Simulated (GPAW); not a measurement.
## PbF2 (Fluorocronite): plasmons and their dispersion

What would EELS show for PbF2 (Fluorocronite) at finite q? The cell comes from an older database entry, whose edges can differ from later determinations, mostly by under a per cent.

Main program and level: GPAW 26.7.0; DFT, PBE, plane-wave PAW (GPAW data sets), scalar-relativistic, RPA, finite momentum transfer.

Report form: the programs' logs are mostly left out.

The database entry behind the starting cell differs from later determinations by our own check (0.1 to 0.3 % short, probably kX units), so it need not match the best structure at ambient conditions.

### Step 1. The starting structure

The structure is cubic, space group Fm-3m (No. 225). Conventional cell: a = 5.927 Å, b = 5.927 Å, c = 5.927 Å, α = 90.00°, β = 90.00°, γ = 90.00°. Pb has 8 F at 2.57 Å nearest. Nearest to F lie 4 Pb at 2.57 Å. Farther neighbours and most contacts between anions are not listed.

Structure file:

```
Pb F
1.0
     0.00000    2.96366    2.96366
     2.96366    0.00000    2.96366
     2.96366    2.96366    0.00000
Pb F
1 2
Direct
  0.00000 0.00000 0.00000
  0.75000 0.75000 0.75000
  0.25000 0.25000 0.25000
```

### Step 2. Ground state

The self-consistent density comes first; it also tells whether there is a gap, which decides the occupations and the need for a Drude term.

This step: DFT, PBE, plane-wave PAW (GPAW data sets), scalar-relativistic, ground state (GPAW 26.7.0).

gs.py

```python
from ase import Atoms
from ase.dft.bandgap import bandgap
from gpaw import GPAW, PW, FermiDirac

atoms = Atoms(['Pb', 'F', 'F'],
              cell=[[0.000000000000, 2.963660000000, 2.963660000000],
                    [2.963660000000, 0.000000000000, 2.963660000000],
                    [2.963660000000, 2.963660000000, 0.000000000000]],
              scaled_positions=[[0.000000000000, 0.000000000000, 0.000000000000],
                                [0.750000000000, 0.750000000000, 0.750000000000],
                                [0.250000000000, 0.250000000000, 0.250000000000]],
              pbc=[True, True, True])
atoms.calc = GPAW(mode=PW(500), xc='PBE', kpts={'size': (7, 7, 7), 'gamma': True},
                  occupations=FermiDirac(0.05), maxiter=150, txt='gs.txt')
print('energy (eV)', atoms.get_potential_energy())
print('Fermi level (eV)', atoms.calc.get_fermi_level())
print('valence electrons', atoms.calc.get_number_of_electrons())
print('gap (eV)', bandgap(atoms.calc, output=None)[0])
print('direct gap (eV)', bandgap(atoms.calc, direct=True, output=None)[0])
atoms.calc.write('gs.gpw')
```

Command:

```sh
$ OMP_NUM_THREADS=1 python gs.py
```

The job ended after 12 s (1 thread of Arm Neoverse V1, shared host; peak memory 0.15 GiB).

This step gave:

* energy: -14.21 eV
* Fermi energy: 4.210 eV
* gap on the k-mesh: 4.391 eV
* direct gap on the mesh: 4.605 eV
* electrons: 28

There is a gap, 4.39 eV on this mesh (points off the mesh can give less).

### Step 3. Bands for the response

The response needs many more empty bands than the density does.

This step: DFT, PBE, plane-wave PAW (GPAW data sets), scalar-relativistic, bands at fixed density (GPAW 26.7.0).

nscf.py

```python
from ase.dft.bandgap import bandgap
from gpaw import GPAW, FermiDirac

calc = GPAW('gs.gpw').fixed_density(kpts={'size': (9, 9, 9), 'gamma': True}, nbands=47, convergence={'bands': 41},
                                    occupations=FermiDirac(0.001), txt='nscf.txt')
print('gap (eV)', bandgap(calc, output=None)[0])
print('direct gap (eV)', bandgap(calc, direct=True, output=None)[0])
print('top band over the Fermi level (eV)', min(calc.get_eigenvalues(kpt=k)[40] for k in range(len(calc.get_ibz_k_points()))) - calc.get_fermi_level())
calc.write('full.gpw', mode='all')
```

Command:

```sh
$ OMP_NUM_THREADS=1 python nscf.py
```

Elapsed: 78 s, on 1 thread; peak memory 0.2 GiB.

This step gave:

```
gap on the k-mesh      : 4.381 eV
direct gap on the mesh : 4.559 eV
```

### Step 4. Loss at finite momentum

The inverse dielectric function at finite momentum is what electrons and inelastic X-rays measure.

This step: DFT, PBE, plane-wave PAW (GPAW data sets), scalar-relativistic, RPA, finite momentum transfer (GPAW 26.7.0).

eels.py

```python
import numpy as np
from gpaw.response.df import DielectricFunction

df = DielectricFunction('full.gpw', frequencies={'type': 'nonlinear', 'domega0': 0.03, 'omega2': 8},
                        ecut=60,
                        eta=0.1,
                        nbands=41,
                        txt='df.txt')
for i, q_c in enumerate([[0.1111111111, 0.0000000000, 0.0000000000], [0.2222222222, 0.0000000000, 0.0000000000], [0.4444444444, 0.0000000000, 0.0000000000]]):
    df.get_eels_spectrum(xc='RPA', q_c=np.array(q_c), filename=f'eels_{i}.csv')
```

Command:

```sh
$ OMP_NUM_THREADS=1 python eels.py
```

The job ended after 61 s (1 thread; peak memory 0.3 GiB).

Read-outs, printed or worked out from the files:

```
centre of weight of the strongest loss peak in the window : 23.30 eV
```

The loss function −Im 1/ε(q,E) has structure finer than the step of the table below, so its rows give means over 1 eV, whole bins alone (the curve runs from 0 to 29.9 eV). Peaks (eV: height): q = 0.20 Å⁻¹ 11.7: 1.35, 14.7: 1.03, 20.3: 1.08, 23.3: 2.10; q = 0.41 Å⁻¹ 11.7: 1.26, 14.7: 0.882, 20.3: 0.925, 23.2: 1.94; q = 0.82 Å⁻¹ 11.4: 1.12, 14.7: 0.711, 20.3: 0.789, 23.0: 1.32.

The momentum lies along (-0.58, 0.58, 0.58). Loss function −Im 1/ε(q,E) against energy loss; means over each step:

| energy loss (eV) | q = 0.20 Å⁻¹ | q = 0.41 Å⁻¹ | q = 0.82 Å⁻¹ |
| --- | --- | --- | --- |
| 1 | 7.1e-4 | 6.6e-4 | 4.7e-4 |
| 2 | 0.00155 | 0.00143 | 0.00101 |
| 3 | 0.00277 | 0.00256 | 0.00172 |
| 4 | 0.00620 | 0.00590 | 0.00334 |
| 5 | 0.0472 | 0.0456 | 0.0164 |
| 6 | 0.119 | 0.0869 | 0.0322 |
| 7 | 0.151 | 0.128 | 0.0840 |
| 8 | 0.206 | 0.225 | 0.224 |
| 9 | 0.374 | 0.385 | 0.282 |
| 10 | 0.452 | 0.395 | 0.243 |
| 11 | 0.852 | 0.827 | 0.591 |
| 12 | 0.953 | 0.853 | 0.647 |
| 13 | 0.472 | 0.442 | 0.359 |
| 14 | 0.400 | 0.369 | 0.292 |
| 15 | 0.610 | 0.534 | 0.426 |
| 16 | 0.237 | 0.253 | 0.236 |
| 17 | 0.370 | 0.352 | 0.271 |
| 18 | 0.476 | 0.442 | 0.357 |
| 19 | 0.486 | 0.442 | 0.339 |
| 20 | 0.796 | 0.707 | 0.567 |
| 21 | 0.614 | 0.608 | 0.529 |
| 22 | 0.404 | 0.449 | 0.515 |
| 23 | 1.50 | 1.38 | 1.03 |
| 24 | 1.13 | 1.09 | 0.871 |
| 25 | 0.653 | 0.704 | 0.668 |
| 26 | 0.457 | 0.521 | 0.582 |
| 27 | 0.329 | 0.374 | 0.542 |
| 28 | 0.328 | 0.337 | 0.426 |
| 29 | 0.443 | 0.409 | 0.395 |

### Step 5. What came out

| Property | Result |
| --- | --- |
| centre of weight of the strongest loss peak in the window (loss at finite momentum, q = 0.20 per Å) | 23.3 eV |

At q = 0.20 Å⁻¹ the loss function has distinct maxima near 11.7 eV, 14.7 eV, 20.3 eV and 23.2 eV. Loss at finite momentum: the centre of weight of the main loss peak, taken over the points above half height, moves from 23.3 eV at q = 0.20 Å⁻¹ to 23.5 eV at 0.82 Å⁻¹. Heights and fine structure depend on the k-mesh and the broadening typed. Spin-orbit coupling is left out although heavy atoms are present. The window ends at 30 eV, and stronger loss can lie above it. Excitons are missing, and the PBE gap sets the onset of loss too low as a rule.

[Machine, clock and banner lines and Python warnings are left out of the logs.]

[Logs are printed without paths, hosts, clocks, repeated set-up lines and the standing remarks that a program may print on its own settings, such as how far it seeks lower states.]

[Hosts, paths, dates, database ids (printed as entryN), source tags and the programs' standing remarks are cut or masked in the printed files.]
